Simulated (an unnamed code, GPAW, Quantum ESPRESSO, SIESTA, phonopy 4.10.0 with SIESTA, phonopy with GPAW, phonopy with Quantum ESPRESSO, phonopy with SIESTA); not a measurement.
# WS2 (Tungstenite): frozen phonons in the unit cell, part 2 of 3

Aim: the zone-centre modes of WS2 (Tungstenite) from the forces on displaced atoms, in more than one program.

Quantum ESPRESSO 7.5; DFT LDA, scalar-relativistic, plane waves, JTH PAW pseudopotentials (first level; the others are named where they enter).

So far, highest optical zone-centre mode (no LO-TO term) (cm⁻¹): step 5 (force constants by phonopy, Quantum ESPRESSO LDA (own cell)) 442.

The database entry behind the starting cell differs from later determinations by our own check (an axis about 1.4 % long against later determinations), so it need not match the best structure at ambient conditions.

### Step 7. Forces on displaced atoms, SIESTA LDA SZP

Level of this step: DFT LDA, numerical atomic orbitals (SZP), PseudoDojo norm-conserving pseudopotentials converted to PSML (SIESTA).

The input, forces.py:

```python
import os
import numpy as np
from ase.io import read, write
from ase.units import Rydberg
from ase.calculators.siesta import Siesta
from ase.calculators.siesta.parameters import Species
from glob import glob

def calculator(label):
    return Siesta(label='siesta', directory=label, command='mpirun -n 4 siesta < PREFIX.fdf > PREFIX.out', xc='PW92', basis_set='SZP',
                  energy_shift=0.01 * Rydberg, mesh_cutoff=800 * Rydberg, spin='non-polarized', pseudo_path=os.path.abspath('pseudo'), symlink_pseudos=True,
                  species=[Species(symbol=e, basis_set='SZP', pseudopotential=e + '.psml') for e in ['W', 'S']],
                  fdf_arguments={'kgrid.MonkhorstPack': ['9 0 0 0.0', '0 9 0 0.0', '0 0 2 0.0'], 'SCF.DM.Tolerance': 1e-6, 'MaxSCFIterations': 200, 'SCF.MustConverge': True,
                                 'ElectronicTemperature': '0.01 eV', 'SCF.Mixer.Weight': 0.2, 'SCF.Mixer.History': 8, 'Diag.ParallelOverK': True,
                                 'Grid.CellSampling': ['0.5 0.5 0.0', '0.5 0.0 0.5', '0.0 0.5 0.5']})

forces = []
for name in sorted(glob('POSCAR-*')):
    atoms = read(name, format='vasp')
    atoms.calc = calculator(name.replace('POSCAR', 'disp'))
    forces.append(atoms.get_forces())
    print(name, 'energy', round(atoms.get_potential_energy(), 6), 'eV  largest force', round(float(abs(forces[-1]).max()), 5), 'eV/A', flush=True)
np.save('forces.npy', np.array(forces))
```

The input, POSCAR:

```
W  S 
 1.0000000000000000
     3.1274494907318311    0.0000000000000000    0.0000000000000000
    -1.5637247203659155    2.7084507224602268    0.0000000000000000
     0.0000000000000000    0.0000000000000000   12.1553553000000036
 W   S  
   2   4
Direct
  0.3333333333333334  0.6666666666666667  0.2500000000000000
  0.6666666666666666  0.3333333333333334  0.7500000000000000
  0.3333333333333334  0.6666666666666667  0.6187140000000000
  0.6666666666666666  0.3333333333333334  0.1187140000000000
  0.3333333333333334  0.6666666666666667  0.8812860000000001
  0.6666666666666666  0.3333333333333334  0.3812860000000000
```

The input, displace.py:

```python
import phonopy
from phonopy.interface.calculator import read_crystal_structure, write_supercells_with_displacements

cell, info = read_crystal_structure('POSCAR', interface_mode='vasp')
ph = phonopy.Phonopy(cell, supercell_matrix=[1, 1, 1], primitive_matrix='P')
ph.generate_displacements(distance=0.01)
write_supercells_with_displacements('vasp', ph.supercell, ph.supercells_with_displacements)
ph.save('phonopy_disp.yaml')
print(len(ph.supercells_with_displacements), 'displaced supercells of', len(ph.supercell), 'atoms')
```

On the command line:

```bash
python displace.py
python forces.py
```

What it wrote:

```text
POSCAR-001 energy -5337.076603 eV  largest force 0.32548 eV/A
POSCAR-002 energy -5337.077328 eV  largest force 0.18381 eV/A
POSCAR-003 energy -5337.077348 eV  largest force 0.17849 eV/A
```

Hardware: 4 MPI ranks of Arm Neoverse V1, shared host.

Worked out from the results:

```yaml
net_force_left_over_by_displaced_cell: 0.001, 0.00144, 2.80e-4 eV/Å
```

The largest force components lie between 0.18 and 0.33 eV/Å.

### Step 8. Force constants by phonopy, SIESTA LDA SZP

The input, phonons.py:

```python
import numpy as np
import phonopy

ph = phonopy.load('phonopy_disp.yaml', produce_fc=False, is_nac=False)
f = np.load('forces.npy')
ph.forces = f - f.mean(axis=1, keepdims=True)
ph.produce_force_constants()
ph.symmetrize_force_constants()
ph.run_qpoints([[0, 0, 0]])
print('THz', np.round(ph.qpoints.frequencies[0], 3))
ph.set_irreps([0, 0, 0], degeneracy_tolerance=0.05)
ph.show_irreps()
```

On the command line:

```bash
python phonons.py
```

What it wrote:

```text
THz [-0.     0.     0.     1.462  1.683  1.683  9.054  9.054  9.152  9.152
 10.815 10.815 10.839 10.839 12.374 12.529 13.109 13.246]

-------------------------------
  Irreducible representations
-------------------------------
q-point: [0. 0. 0.]
Point group: 6/mmm
Point group at q-point: 6/mmm

Original rotation matrices:

     1         2         3         4         5         6
 --------  --------  --------  --------  --------  --------
  1  0  0  -1  0  0   1 -1  0  -1  1  0   0 -1  0   0  1  0
  0  1  0   0 -1  0   1  0  0  -1  0  0   1 -1  0  -1  1  0
  0  0  1   0  0 -1   0  0  1   0  0 -1   0  0  1   0  0 -1

     7         8         9        10        11        12
 --------  --------  --------  --------  --------  --------
 -1  0  0   1  0  0  -1  1  0   1 -1  0   0  1  0   0 -1  0
  0 -1  0   0  1  0  -1  0  0   1  0  0  -1  1  0   1 -1  0
  0  0  1   0  0 -1   0  0  1   0  0 -1   0  0  1   0  0 -1

    13        14        15        16        17        18
 --------  --------  --------  --------  --------  --------
  0 -1  0   0  1  0  -1  0  0   1  0  0  -1  1  0   1 -1  0
 -1  0  0   1  0  0  -1  1  0   1 -1  0   0  1  0   0 -1  0
  0  0 -1   0  0  1   0  0 -1   0  0  1   0  0 -1   0  0  1

    19        20        21        22        23        24
 --------  --------  --------  --------  --------  --------
  0  1  0   0 -1  0   1  0  0  -1  0  0   1 -1  0  -1  1  0
  1  0  0  -1  0  0   1 -1  0  -1  1  0   0 -1  0   0  1  0
  0  0 -1   0  0  1   0  0 -1   0  0  1   0  0 -1   0  0  1

Transformation matrix:

 1.000 -0.000  0.000
 0.000  1.000  0.000
 0.000  0.000  1.000

Rotation matrices after transformation matrix:

     E         i        C6        S3        C3        S6
 --------  --------  --------  --------  --------  --------
  1  0  0  -1  0  0   1 -1  0  -1  1  0   0 -1  0   0  1  0
  0  1  0   0 -1  0   1  0  0  -1  0  0   1 -1  0  -1  1  0
  0  0  1   0  0 -1   0  0  1   0  0 -1   0  0  1   0  0 -1

    C2        sgh       C3        S6        C6        S3
 --------  --------  --------  --------  --------  --------
 -1  0  0   1  0  0  -1  1  0   1 -1  0   0  1  0   0 -1  0
  0 -1  0   0  1  0  -1  0  0   1  0  0  -1  1  0   1 -1  0
  0  0  1   0  0 -1   0  0  1   0  0 -1   0  0  1   0  0 -1

   C2''       sgv       C2'       sgd      C2''       sgv
 --------  --------  --------  --------  --------  --------
  0 -1  0   0  1  0  -1  0  0   1  0  0  -1  1  0   1 -1  0
 -1  0  0   1  0  0  -1  1  0   1 -1  0   0  1  0   0 -1  0
  0  0 -1   0  0  1   0  0 -1   0  0  1   0  0 -1   0  0  1

    C2'       sgd      C2''       sgv       C2'       sgd
 --------  --------  --------  --------  --------  --------
  0  1  0   0 -1  0   1  0  0  -1  0  0   1 -1  0  -1  1  0
  1  0  0  -1  0  0   1 -1  0  -1  1  0   0 -1  0   0  1  0
  0  0 -1   0  0  1   0  0 -1   0  0  1   0  0 -1   0  0  1

Character table:

  1 (  -0.000): Not found. Try adjusting tolerance value in IRREPS.
    ( 3,   0.0) ( 3, 180.0) ( 2,   0.0) ( 2, 180.0) ( 0,   0.0) ( 0,   0.0)
    ( 1, 180.0) ( 1,   0.0) ( 0,   0.0) ( 0,   0.0) ( 2,   0.0) ( 2, 180.0)
    ( 1, 180.0) ( 1,   0.0) ( 1, 180.0) ( 1,   0.0) ( 1, 180.0) ( 1,   0.0)
    ( 1, 180.0) ( 1,   0.0) ( 1, 180.0) ( 1,   0.0) ( 1, 180.0) ( 1,   0.0)

  4 (   1.462): B1g
    ( 1,   0.0) ( 1,   0.0) ( 1, 180.0) ( 1, 180.0) ( 1,   0.0) ( 1,   0.0)
    ( 1, 180.0) ( 1, 180.0) ( 1,   0.0) ( 1,   0.0) ( 1, 180.0) ( 1, 180.0)
    ( 1, 180.0) ( 1, 180.0) ( 1,   0.0) ( 1,   0.0) ( 1, 180.0) ( 1, 180.0)
    ( 1,   0.0) ( 1,   0.0) ( 1, 180.0) ( 1, 180.0) ( 1,   0.0) ( 1,   0.0)

  5 (   1.683): E2g
    ( 2,   0.0) ( 2,   0.0) ( 1, 180.0) ( 1, 180.0) ( 1, 180.0) ( 1, 180.0)
    ( 2,   0.0) ( 2,   0.0) ( 1, 180.0) ( 1, 180.0) ( 1, 180.0) ( 1, 180.0)
    ( 0,   0.0) ( 0,   0.0) ( 0,   0.0) ( 0,   0.0) ( 0,   0.0) ( 0,   0.0)
    ( 0,   0.0) ( 0,   0.0) ( 0,   0.0) ( 0,   0.0) ( 0,   0.0) ( 0,   0.0)

  7 (   9.054): E2u
    ( 2,   0.0) ( 2, 180.0) ( 1, 180.0) ( 1,   0.0) ( 1, 180.0) ( 1,   0.0)
    ( 2,   0.0) ( 2, 180.0) ( 1, 180.0) ( 1,   0.0) ( 1, 180.0) ( 1,   0.0)
    ( 0,   0.0) ( 0,   0.0) ( 0,   0.0) ( 0,   0.0) ( 0,   0.0) ( 0,   0.0)
    ( 0,   0.0) ( 0,   0.0) ( 0,   0.0) ( 0,   0.0) ( 0,   0.0) ( 0,   0.0)

  9 (   9.152): E1g
[...]
11 (  10.815): Not found. Try adjusting tolerance value in IRREPS.
[...]
15 (  12.374): B2u
[...]
16 (  12.529): A1g
[...]
17 (  13.109): A2u
    ( 1,   0.0) ( 1, 180.0) ( 1,   0.0) ( 1, 180.0) ( 1,   0.0) ( 1, 180.0)
    ( 1,   0.0) ( 1, 180.0) ( 1,   0.0) ( 1, 180.0) ( 1,   0.0) ( 1, 180.0)
    ( 1, 180.0) ( 1,   0.0) ( 1, 180.0) ( 1,   0.0) ( 1, 180.0) ( 1,   0.0)
    ( 1, 180.0) ( 1,   0.0) ( 1, 180.0) ( 1,   0.0) ( 1, 180.0) ( 1,   0.0)

 18 (  13.246): B1g
    ( 1,   0.0) ( 1,   0.0) ( 1, 180.0) ( 1, 180.0) ( 1,   0.0) ( 1,   0.0)
    ( 1, 180.0) ( 1, 180.0) ( 1,   0.0) ( 1,   0.0) ( 1, 180.0) ( 1, 180.0)
    ( 1, 180.0) ( 1, 180.0) ( 1,   0.0) ( 1,   0.0) ( 1, 180.0) ( 1, 180.0)
    ( 1,   0.0) ( 1,   0.0) ( 1, 180.0) ( 1, 180.0) ( 1,   0.0) ( 1,   0.0)
```

Numbers from this step:

```
highest optical zone-centre mode (no LO-TO term) : 441.9 cm⁻¹
lowest optical zone-centre mode                  : 48.78 cm⁻¹
```

No LO-TO term; unit eigenvectors of the mass-weighted matrix. Modes at Γ, with each element's share of the kinetic energy:

```csv
mode,frequency (cm⁻¹),W %,S %
1,0.0,74,26
2,0.0,74,26
3,0.0,74,26
4,48.8,75,25
5,56.1,76,24
6,56.1,76,24
7,302.0,0,100
8,302.0,0,100
9,305.3,0,100
10,305.3,0,100
11,360.8,26,74
12,360.8,26,74
13,361.6,24,76
14,361.6,24,76
15,412.8,0,100
16,417.9,0,100
17,437.3,26,74
18,441.9,25,75
```

The highest optical mode goes from 441.6 cm⁻¹ in the first level to 441.9 cm⁻¹ in the same cell.

### Step 9. The two compared: Quantum ESPRESSO LDA JTH PAW 40 (own cell) and SIESTA LDA SZP

Modes are matched by rank at each shared wavevector, so modes of unlike symmetry can be paired where their order differs.

Numbers from this step:

```yaml
root_mean_square_difference: 10.28 cm⁻¹
largest_difference: 28.36 cm⁻¹
```

The 12 of 15 modes that differ most. Frequencies side by side:

```csv
q (reciprocal lattice),mode,Quantum ESPRESSO LDA JTH PAW 40 (own cell) (cm⁻¹),SIESTA LDA SZP (cm⁻¹)
0 0 0,4,27.79,48.78
0 0 0,5,27.79,56.15
0 0 0,6,43.42,56.15
0 0 0,7,298,302
0 0 0,8,298,302
0 0 0,9,300.4,305.3
0 0 0,10,300.4,305.3
0 0 0,11,358.6,360.8
0 0 0,13,358.6,361.6
0 0 0,14,358.6,361.6
0 0 0,15,419.2,412.8
0 0 0,16,423.2,417.9
```

The largest difference on the solved modes is 28.4 cm⁻¹, 6.4 % of the first level's highest frequency, between 28 and 56 cm⁻¹ as paired by rank.

### Step 10. Relaxing the atoms, GPAW LDA szp(dzp)

The cell is kept, and the atoms are brought to rest at this level, so that the force constants belong to its own geometry. Atomic orbitals (szp(dzp)) on a grid make a smaller and less complete basis than plane waves.

This step: DFT LDA, scalar-relativistic, numerical atomic orbitals (szp(dzp)), GPAW PAW setups (GPAW 26.7.0).

The input, relax.py:

```python
import os
import numpy as np
from ase.io import read, write
from gpaw import GPAW, FermiDirac
from ase.constraints import FixSymmetry
from ase.optimize import BFGS

def calculator(label):
    return GPAW(mode='lcao', basis='szp(dzp)', h=0.14, xc='LDA', kpts={'size': (9, 9, 2), 'gamma': True},
                occupations=FermiDirac(0.01), convergence={'density': 1e-7}, maxiter=200, txt=label + '.txt')

atoms = read('POSCAR')
atoms.set_constraint(FixSymmetry(atoms, symprec=1e-3))
atoms.calc = calculator('relax')
opt = BFGS(atoms, trajectory='relax.traj')
if not opt.run(fmax=0.002, steps=80):
    raise RuntimeError('relaxation not converged')
print('cell', atoms.cell.cellpar().round(4), 'volume per atom', round(atoms.get_volume() / len(atoms), 4))
```

The input, POSCAR:

```
W  S 
 1.0000000000000000
     3.1274494907318311    0.0000000000000000    0.0000000000000000
    -1.5637247203659155    2.7084507224602268    0.0000000000000000
     0.0000000000000000    0.0000000000000000   12.1553553000000036
 W   S  
   2   4
Direct
  0.3333333333333334  0.6666666666666667  0.2500000000000000
  0.6666666666666666  0.3333333333333334  0.7500000000000000
  0.3333333333333334  0.6666666666666667  0.6215336000000000
  0.6666666666666666  0.3333333333333334  0.1215336000000000
  0.3333333333333334  0.6666666666666667  0.8784664000000001
  0.6666666666666666  0.3333333333333334  0.3784664000000000
```

On the command line:

```bash
mpirun -n 4 gpaw python relax.py
```

What it wrote:

```text
[clock times left out]
Step          Energy          fmax
BFGS:    0      -47.444693        0.601757
BFGS:    1      -47.461957        0.404092
BFGS:    2      -47.476687        0.038871
BFGS:    3      -47.476853        0.005495
BFGS:    4      -47.476856        0.000070
cell [  3.1274   3.1274  12.1554  90.      90.     120.    ] volume per atom 17.1604
cell [  3.1274   3.1274  12.1554  90.      90.     120.    ] volume per atom 17.1604
cell [  3.1274   3.1274  12.1554  90.      90.     120.    ] volume per atom 17.1604
cell [  3.1274   3.1274  12.1554  90.      90.     120.    ] volume per atom 17.1604
```

Step by step:

```csv
step,energy less that of the first step (eV),largest force (eV/Å)
1,0.0000,0.6018
2,-0.0173,0.4041
3,-0.0320,0.0389
4,-0.0322,0.0055
5,-0.0322,0.0001
```

The atoms that moved most (Å):

```csv
atom,dx,dy,dz,length
S4,0.000,0.000,-0.028,0.028
S3,0.000,0.000,-0.028,0.028
S6,0.000,0.000,0.028,0.028
S5,0.000,0.000,0.028,0.028
```

The relaxed structure:

```
W S
1.0
     3.12745    0.00000    0.00000
    -1.56372    2.70845    0.00000
     0.00000    0.00000   12.15536
W S
2 4
Direct
  0.33333 0.66667 0.25000
  0.66667 0.33333 0.75000
  0.33333 0.66667 0.61920
  0.66667 0.33333 0.11920
  0.33333 0.66667 0.88080
  0.66667 0.33333 0.38080
```

The free energy falls by 5.4 meV an atom, and the optimiser's largest gradient ends at 7.0e-5 eV/Å.

### Step 11. Displaced cells, GPAW LDA szp(dzp)

The input, forces.py:

```python
import os
import numpy as np
from ase.io import read, write
from gpaw import GPAW, FermiDirac
from glob import glob
from ase.parallel import parprint, world

def calculator(label):
    return GPAW(mode='lcao', basis='szp(dzp)', h=0.14, xc='LDA', kpts={'size': (9, 9, 2), 'gamma': True},
                occupations=FermiDirac(0.01), convergence={'density': 1e-7}, maxiter=200, txt=label + '.txt')

forces = []
for name in sorted(glob('POSCAR-*')):
    atoms = read(name, format='vasp')
    atoms.calc = calculator(name.replace('POSCAR', 'disp'))
    forces.append(atoms.get_forces())
    parprint(name, 'energy', round(atoms.get_potential_energy(), 6), 'eV  largest force', round(float(abs(forces[-1]).max()), 5), 'eV/A', flush=True)
if world.rank == 0:
    np.save('forces.npy', np.array(forces))
```

The input, POSCAR:

```
W  S 
 1.0000000000000000
     3.1274494907318311    0.0000000000000000    0.0000000000000000
    -1.5637247203659155    2.7084507224602268    0.0000000000000000
     0.0000000000000000    0.0000000000000000   12.1553553000000036
 W   S  
   2   4
Direct
  0.3333333333333334  0.6666666666666667  0.2500000000000000
  0.6666666666666666  0.3333333333333334  0.7500000000000000
  0.3333333333333334  0.6666666666666667  0.6192014000000000
  0.6666666666666666  0.3333333333333334  0.1192014000000001
  0.3333333333333334  0.6666666666666667  0.8807986000000001
  0.6666666666666666  0.3333333333333334  0.3807986000000000
```

displace.py is that of step 7.

On the command line:

```bash
python displace.py
mpirun -n 4 gpaw python forces.py
```

What it wrote:

```text
POSCAR-001 energy -47.475068 eV  largest force 0.3373 eV/A
POSCAR-002 energy -47.476 eV  largest force 0.16765 eV/A
POSCAR-003 energy -47.476003 eV  largest force 0.16399 eV/A
```

Numbers from this step:

* net force left over, by displaced cell: 0.00341, 0.03125, 0.02298 eV/Å

The largest force components lie between 0.16 and 0.34 eV/Å. The forces don't sum to zero: up to 0.031 eV/Å is left over, a ripple of the grid that the frequencies inherit.

[end of part 2 of 3]

[Host names and launcher messages were left out of these logs when they were recorded.]

[Logs are printed without paths, hosts, clocks, repeated set-up lines and the standing remarks that a program may print on its own settings, such as how far it seeks lower states.]

[Hosts, paths, dates, database ids (printed as entryN), source tags and the programs' standing remarks are cut or masked in the printed files.]
